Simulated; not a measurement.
Records of electronic-structure calculations.

```
Pb (Fm-3m, 1 atom in the cell): the cell at rest
1.0
     0.00000    2.51667    2.51667
     2.51667    0.00000    2.51667
     2.51667    2.51667    0.00000
Pb
1
Direct
  0.00000 0.00000 0.00000
# method: DFT PBE, scalar-relativistic, plane waves, PAW
# program: unnamed code
# settings of one run: cutoff 420 eV, 16×16×16 k-mesh, Methfessel-Paxton occupations, smearing width 0.2 eV
# cost: 3 runs, 4.3 s in all on 4 threads of Arm Neoverse V2, shared host (the runs of this entry)
# notes: Spin-orbit coupling is left out, which can matter for the heavy elements here.
# space group after relaxation (within 0.01 Å): Fm-3m
# lattice constant a: 5.033 Å
# lattice constant b: 5.033 Å
# lattice constant c: 5.033 Å
# volume per atom: 31.9 Å³
```

[Logs are printed without paths, hosts, clocks, repeated set-up lines and the standing remarks that a program may print on its own settings, such as how far it seeks lower states.]

[Hosts, paths, dates, database ids (printed as entryN), source tags and the programs' standing remarks are cut or masked in the printed files.]
